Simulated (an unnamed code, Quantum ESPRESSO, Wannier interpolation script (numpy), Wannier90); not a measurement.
# Spin Hall response of SrHg, part 2 of 2

How well does SrHg turn a charge current into a spin current?

Quantum ESPRESSO and Wannier90; PBE, plane waves, spinors with spin–orbit coupling; Wannier interpolation.

So far. Step 2 (Self-consistent run): The run, held to time reversal, converged; its Fermi energy lies at 10.61 eV on this program's zero.

## (7) Check of the interpolation

Level of this step: PBE plane-wave DFT on spinors with spin-orbit coupling, PseudoDojo norm-conserving fully relativistic potentials; Wannier interpolation (Wannier90).

Before any sum the model is held against the path.

Contents of w.win:

```
(the same file with)
geninterp = true
```

Launch:

```sh
OMP_NUM_THREADS=1 postw90.x w > geninterp.out
```

Output:

```text
[excerpt: banners, tables of k-points and intermediate centres left out]
                                    SYSTEM
                                    ------
                              Lattice Vectors (Ang)
                    a_1     3.955000   0.000000   0.000000
                    a_2     0.000000   3.955000   0.000000
                    a_3     0.000000   0.000000   3.955000
                   Unit Cell Volume:      61.86421  (Ang^3)
                        Reciprocal-Space Vectors (Ang^-1)
                    b_1     1.588669   0.000000   0.000000
                    b_2     0.000000   1.588669   0.000000
                    b_3     0.000000   0.000000   1.588669
 *----------------------------------------------------------------------------*
 |   Site       Fractional Coordinate          Cartesian Coordinate (Ang)     |
 +----------------------------------------------------------------------------+
 | sr   1   0.50000   0.50000   0.50000   |    1.97750   1.97750   1.97750    |
 | hg   1   0.00000   0.00000   0.00000   |    0.00000   0.00000   0.00000    |
 *----------------------------------------------------------------------------*
 *-------------------------------- POSTW90 -----------------------------------*
 |  Number of Wannier Functions               :                36             |
 |  Number of electrons per state             :                 1             |
 |  Scissor shift applied to conduction bands :             0.000             |
 |  Number of valence bands                   :       not defined             |
 |  Fermi energy (eV)                         :             0.000             |
 |  Output verbosity (1=low, 5=high)          :                 1             |
 |  Timing Level (1=low, 5=high)              :                 1             |
[... cut ...]
 |  Global interpolation k-points defined     :                 F             |
 *----------------------------------------------------------------------------*
 *----------------------------------------------------------------------------*
 *------------------------Generic Band Interpolation--------------------------*
 |  Compute Properties at given k-points      :                 T             |
 |  Calculate band gradients                  :                 F             |
 |  Write data into a single file             :                 T             |
 *----------------------------------------------------------------------------*
 *---------------------------------- K-MESH ----------------------------------*
 +----------------------------------------------------------------------------+
 |                    Distance to Nearest-Neighbour Shells                    |
 |                    ------------------------------------                    |
 |          Shell             Distance (Ang^-1)          Multiplicity         |
 |          -----             -----------------          ------------         |
 +----------------------------------------------------------------------------+
 | The b-vectors are chosen automatically                                     |
 | The following shells are used:                       1                     |
 +----------------------------------------------------------------------------+
 |                        Shell   # Nearest-Neighbours                        |
 |                        -----   --------------------                        |
 |                          1               6                                 |
 +----------------------------------------------------------------------------+
 | Completeness relation is fully satisfied [Eq. (B1), PRB 56, 12847 (1997)]  |
 +----------------------------------------------------------------------------+
 |                  b_k Vectors (Ang^-1) and Weights (Ang^2)                  |
 |                  ----------------------------------------                  |
 |            No.         b_k(x)      b_k(y)      b_k(z)        w_b           |
 |            ---        --------------------------------     --------        |
 +----------------------------------------------------------------------------+
 |                           b_k Directions (Ang^-1)                          |
 |                           -----------------------                          |
 |            No.           x           y           z                         |
 |            ---        --------------------------------                     |
 +----------------------------------------------------------------------------+
 Reading restart information from file w.chk :
 written on   at 21:04:31 ... done
 *---------------------------------------------------------------------------*
 |                      Generic Band Interpolation routines                  |
 *---------------------------------------------------------------------------*
 |                                All done.                                  |
 *---------------------------------------------------------------------------*
 *===========================================================================*
 *===========================================================================*
 All done: postw90 exiting
```

Wannier model against the run's bands. The electronic bands at the labelled points (eV, zero at the Fermi level; # counts the bands kept):

| point | #1 | #2 | #3 | #4 | #5 | #6 | #7 | #8 |
| --- | --- | --- | --- | --- | --- | --- | --- | --- |
| Γ | -6.25 | -6.25 | 1.62 | 1.62 | 1.62 | 1.62 | 3.49 | 3.49 |
| halfway | -6.02 | -6.02 | -0.15 | -0.15 | 1.64 | 1.64 | 2.58 | 2.58 |
| X | -4.62 | -4.62 | -2.53 | -2.53 | 1.67 | 1.67 | 1.99 | 1.99 |
| halfway | -4.48 | -4.48 | -1.60 | -1.60 | 1.06 | 1.06 | 2.10 | 2.10 |
| M | -4.17 | -4.17 | -0.31 | -0.31 | 0.18 | 0.18 | 1.56 | 1.56 |
| halfway | -5.43 | -5.43 | -0.09 | -0.09 | 0.69 | 0.69 | 2.36 | 2.36 |
| Γ | -6.25 | -6.25 | 1.62 | 1.62 | 1.62 | 1.62 | 3.49 | 3.49 |
| halfway | -5.01 | -5.01 | 0.29 | 0.29 | 0.82 | 0.82 | 1.11 | 1.11 |
| R | -2.42 | -2.42 | -1.37 | -1.37 | -0.69 | -0.69 | -0.69 | -0.69 |
| halfway | -4.21 | -4.21 | -1.11 | -1.11 | 0.45 | 0.45 | 2.62 | 2.62 |
| X | -4.62 | -4.62 | -2.53 | -2.53 | 1.67 | 1.67 | 1.99 | 1.99 |

The same for DFT:

| point | #1 | #2 | #3 | #4 | #5 | #6 | #7 | #8 |
| --- | --- | --- | --- | --- | --- | --- | --- | --- |
| Γ | -6.25 | -6.25 | 1.62 | 1.62 | 1.62 | 1.62 | 3.13 | 3.13 |
| X | -4.62 | -4.62 | -2.53 | -2.53 | 1.67 | 1.67 | 1.99 | 1.99 |
| M | -4.17 | -4.17 | -0.31 | -0.31 | 0.18 | 0.18 | 1.56 | 1.56 |
| Γ | -6.25 | -6.25 | 1.62 | 1.62 | 1.62 | 1.62 | 3.13 | 3.13 |
| R | -2.42 | -2.42 | -1.37 | -1.37 | -0.69 | -0.69 | -0.69 | -0.69 |
| X | -4.62 | -4.62 | -2.53 | -2.53 | 1.67 | 1.67 | 1.99 | 1.99 |

Read from the output:

* miss along the path near the Fermi energy, r.m.s.: 0.0235 eV
* miss along the path near the Fermi energy, largest: 0.0649 eV

## (8) Sums over the zone

Now the model is summed over the zone. Several meshes show the convergence; the finer ones use the symmetry of the state to skip equivalent points.

A script takes Wannier90's subspace and gauge as they are, with no iterations of its own, and reads the exact spin matrices. Pairs of states closer than 0.02 eV are damped in the spin and orbital sums (the key broadening serves the optics alone). Meshes are rounded to multiples of the Wannier mesh, and the results are averaged over the point group, which imposes its zeros and equalities. 

Contents of berry.in:

```
seed = w
model = wannier90
reduce_mesh = true
fermi_energy = 10.61161
temperature = 100
threads = 2
electrons = 14
meshes = 24 24 24  52 52 52  80 80 80
outer_window = 2.19 37.18
frozen_window = 2.19 13.61
broadening = 0.2
```

Launch:

```sh
python berry.py berry.in
```

Output:

```text
Wannier interpolation of Berry-phase quantities

 bands 74, functions 36, k-points 64 (4 4 4), neighbours 6
 states in the outer window: 64 to 72; frozen: 16 to 20
 subspace: Omega_I = 42.2755 A^2 [...]; least singular value of the projections 1.67e-02; [...]; share on the trial orbitals 0.9291
 total spread 51.6488 A^2
   n      centre (A)                     spread (A^2)
   1    3.0509    1.9774    1.9775     1.8095
   2    0.9042    1.9775    1.9775     1.8107
   3    1.9775    1.9775    0.9041     1.8095
   4    1.9774    1.9775    0.9041     1.8103
   5    0.9042    1.9776    1.9775     1.8104
   6    3.0509    1.9775    1.9775     1.8093
[...]
sums are averaged over 96 operations of the point group (48 with time reversal)
 Fermi level of the model for 14 electrons at 100 K: 10.6039 eV (-8 meV from the typed one)
 model ready after 5 s

 anomalous Hall conductivity at the Fermi level (S/cm)
   mesh            T = 0: yz          zx          xy    |  T: yz          zx          xy       seconds   points summed
   24   24   24          0.0         0.0         0.0  |         0.0         0.0         0.0      17.0     13824
   52   52   52          0.0         0.0         0.0  |         0.0         0.0         0.0       6.7      5376
   80   80   80          0.0         0.0         0.0  |         0.0         0.0         0.0      22.3     18304
 mesh 24 24 24: spin Hall z:xy x:yz y:zx     -57.4     -57.4     -57.4; orbital     971.7     971.7     971.7; Nernst   0.000   0.000   0.000
 mesh 52 52 52: spin Hall z:xy x:yz y:zx     -58.7     -58.7     -58.7; orbital     967.9     967.9     967.9; Nernst   0.000   0.000   0.000
 mesh 80 80 80: spin Hall z:xy x:yz y:zx     -57.7     -57.7     -57.7; orbital     970.1     970.1     970.1; Nernst   0.000   0.000   0.000
 largest part removed by the averaging on the shifted mesh 24 24 24 (noise of model and mesh): ahc 2, shc 6, ohc 4

 at the Fermi level, T = 100 K: states below 14.000, density of states 1.177 /eV a cell
[...]
plasma energies xx yy zz (eV):    4.455    4.455    4.455
[...]
spin Hall conductivity ((hbar/e) S/cm); rows current, columns field
   x         0.0        0.0        0.0
             0.0        0.0      -57.7
             0.0       57.7        0.0
   y         0.0        0.0       57.7
             0.0        0.0        0.0
           -57.7        0.0        0.0
   z         0.0      -57.7        0.0
            57.7        0.0        0.0
             0.0        0.0        0.0
 orbital (atom-centred) Hall conductivity ((hbar/e) S/cm); rows current, columns field
   x         0.0        0.0        0.0
             0.0        0.0      970.1
             0.0     -970.1        0.0
   y         0.0        0.0     -970.1
             0.0        0.0        0.0
           970.1        0.0        0.0
   z         0.0      970.1        0.0
          -970.1        0.0        0.0
             0.0        0.0        0.0
[...]
done after 51 s
```

It took 51 s on 2 threads; peak memory 0.35 GiB; 1.7 min of CPU time.

The model follows the run's bands within 1.5 eV of the Fermi energy to 24 meV r.m.s. and 65 meV at worst, inside the 50 and 400 meV that were set as limits.

On the meshes from coarse to fine the spin Hall component z:xy at 100 K reads -57, -59 and -58 (hbar/e) S/cm. The last step changes it by about 2 %, so at the Fermi energy the sum has settled for this model.

T = 100 K, mesh [80, 80, 80]. Table of spin Hall conductivity, z:xy = x:yz = y:zx by shift of the Fermi energy, zero at the neutral filling:

shift of the Fermi energy (eV), spin Hall conductivity, z:xy = x:yz = y:zx ((hbar/e) S/cm) and a bar from the least value:
```
    -1.50          2 ##############
    -1.35          3 ##############
    -1.20         21 ###############
    -1.05         56 ##################
    -0.95         77 ####################
    -0.80         94 #####################
    -0.65         31 ################
    -0.50       -109 #####
    -0.35       -164 
    -0.20       -140 ##
    -0.05        -86 ######
     0.00        -58 #########
     0.05        -24 ############
     0.20        127 ########################
     0.35        174 ############################
     0.50        194 ##############################
     0.65        199 ##############################
     0.80        191 #############################
     0.95        154 ##########################
     1.05        106 ######################
     1.20         26 ################
     1.35        -22 ############
     1.50        -22 ############
```

## (9) Spin Hall conductivity by postw90

postw90 gives one component by its own formula, as a check of size and sign.

Contents of w.win:

```
(the same file with)
berry = true
berry_task = shc
shc_method = qiao
berry_kmesh = 12 12 12
shc_alpha = 1
shc_beta = 2
shc_gamma = 3
kubo_adpt_smr = false
kubo_smr_fixed_en_width = 0.05
fermi_energy_min = 9.6116
fermi_energy_max = 11.6116
fermi_energy_step = 0.1
```

Launch:

```sh
OMP_NUM_THREADS=1 mpirun -n 2 postw90.x w > shc.out
```

Output:

```text
[excerpt: banners, tables of k-points and intermediate centres left out]
                                    SYSTEM
                                    ------
                              Lattice Vectors (Ang)
                    a_1     3.955000   0.000000   0.000000
                    a_2     0.000000   3.955000   0.000000
                    a_3     0.000000   0.000000   3.955000
                   Unit Cell Volume:      61.86421  (Ang^3)
                        Reciprocal-Space Vectors (Ang^-1)
                    b_1     1.588669   0.000000   0.000000
                    b_2     0.000000   1.588669   0.000000
                    b_3     0.000000   0.000000   1.588669
 *----------------------------------------------------------------------------*
 |   Site       Fractional Coordinate          Cartesian Coordinate (Ang)     |
 +----------------------------------------------------------------------------+
 | sr   1   0.50000   0.50000   0.50000   |    1.97750   1.97750   1.97750    |
 | hg   1   0.00000   0.00000   0.00000   |    0.00000   0.00000   0.00000    |
 *----------------------------------------------------------------------------*
 *-------------------------------- POSTW90 -----------------------------------*
 |  Number of Wannier Functions               :                36             |
 |  Number of electrons per state             :                 1             |
 |  Scissor shift applied to conduction bands :             0.000             |
 |  Number of valence bands                   :       not defined             |
 |  Fermi energy     :      21 steps from    9.612 to   11.612 eV             |
 |  Output verbosity (1=low, 5=high)          :                 1             |
 |  Timing Level (1=low, 5=high)              :                 1             |
[... cut ...]
 +----------------------------------------------------------------------------+
 | Completeness relation is fully satisfied [Eq. (B1), PRB 56, 12847 (1997)]  |
 +----------------------------------------------------------------------------+
 |                  b_k Vectors (Ang^-1) and Weights (Ang^2)                  |
 |                  ----------------------------------------                  |
 |            No.         b_k(x)      b_k(y)      b_k(z)        w_b           |
 |            ---        --------------------------------     --------        |
 +----------------------------------------------------------------------------+
 |                           b_k Directions (Ang^-1)                          |
 |                           -----------------------                          |
 |            No.           x           y           z                         |
 |            ---        --------------------------------                     |
 +----------------------------------------------------------------------------+
 Reading restart information from file w.chk :
 written on   at 21:04:31 ... done
 Reading overlaps from w.mmn in get_AA_R
 Reading spin matrices from w.spn in get_SS_R : Created
 Reading spin matrices from w.spn in get_SHC_R : Created
 Reading overlaps from w.mmn in get_SHC_R
 Properties calculated in module  b e r r y
   * Spin Hall Conductivity
     Qiao's SHC (Phys.Rev.B 98.214402)
     Fermi energy scan
 Calculation started
   k-points       wall      diff
 Interpolation grid: 12 12 12
 Using fixed smearing
       fixed smearing width    0.050 eV
 Output data files related to Spin Hall conductivity:
   * w-shc-fermiscan.dat
 All done: postw90 exiting
```

T = 0 K, mesh [12, 12, 12]. The spin Hall conductivity, z:xy by shift of the Fermi energy, zero at the Fermi energy typed for the model:

| shift of the Fermi energy (eV) | spin Hall conductivity, z:xy ((hbar/e) S/cm) |
| --- | --- |
| -1.000 | 68.3 |
| -0.900 | 70.3 |
| -0.800 | 84.7 |
| -0.700 | 87.3 |
| -0.600 | 30.3 |
| -0.500 | -139 |
| -0.400 | -221 |
| -0.300 | -194 |
| -0.200 | -128 |
| -0.100 | -145 |
| 0.000 | -10.5 |
| 0.100 | 53.6 |
| 0.200 | 93.9 |
| 0.300 | 200 |
| 0.400 | 211 |
| 0.500 | 218 |
| 0.600 | 190 |
| 0.700 | 155 |
| 0.800 | 121 |
| 0.900 | 18.5 |
| 1.000 | 17.5 |

The scan is centred on the Fermi energy typed for the model. At zero temperature and on this coarse mesh it is a rough check: at zero shift it gives -10.5, and the dense sum at 100 K gave -57.7 for this component. The two also damp close pairs of states differently (0.05 and 0.02 eV), which matters where spin–orbit splittings are that small.

## (10) Size in conductance quanta

The volume an atom is 30.93 Å³, and its cube root, d = 3.14 Å, serves as a length scale. One conductance quantum over that length gives (e²/h)/d = 3.874×10⁻⁵ S / 3.14×10⁻⁸ cm = 1234 S/cm. The computed -58 (ħ/e) × S/cm is -0.05 of that. For a sample with a resistivity of 50 μΩ cm (σ = 2×10⁴ S/cm, a value assumed for the example) the spin Hall angle, θ = (2e/ħ) σ_s/σ, would be 2 × -58/20000 = -0.58 %; authors who leave out the factor 2 quote half of that.

## (11) What came out

| Property | Result |
| --- | --- |
| spin Hall conductivity z:xy (spin:current,field) at 100 K | -58 (hbar/e) S/cm |
| Wannier functions | 36, miss along the path 24 meV r.m.s. near the Fermi energy |

In words: The spin Hall conductivity z:xy is -58 (hbar/e) S/cm, a small value. Within ±1.0 eV this spin Hall component is largest in size, about 201, with the Fermi energy shifted by 0.60 eV, and it changes sign in that range; away from zero shift the mesh wasn't checked. Only the intrinsic part is computed; wherever there are carriers, scattering adds side-jump and skew parts of either sign.

[Logs and program files are shortened in this print: banners, set-up blocks, solver, clock and traceback lines can be left out without a mark of their own.]

[Logs are printed without paths, hosts, clocks, repeated set-up lines and the standing remarks that a program may print on its own settings, such as how far it seeks lower states.]

[Hosts, paths, dates, database ids (printed as entryN), source tags and the programs' standing remarks are cut or masked in the printed files.]

[Where a cell is said to come from a database of computed structures, the database is the Materials Project.]

[Lattice constants of own cells that a recipe calls measured were typed without a cited source.]

[This study's Quantum ESPRESSO runs used version 7.5.]
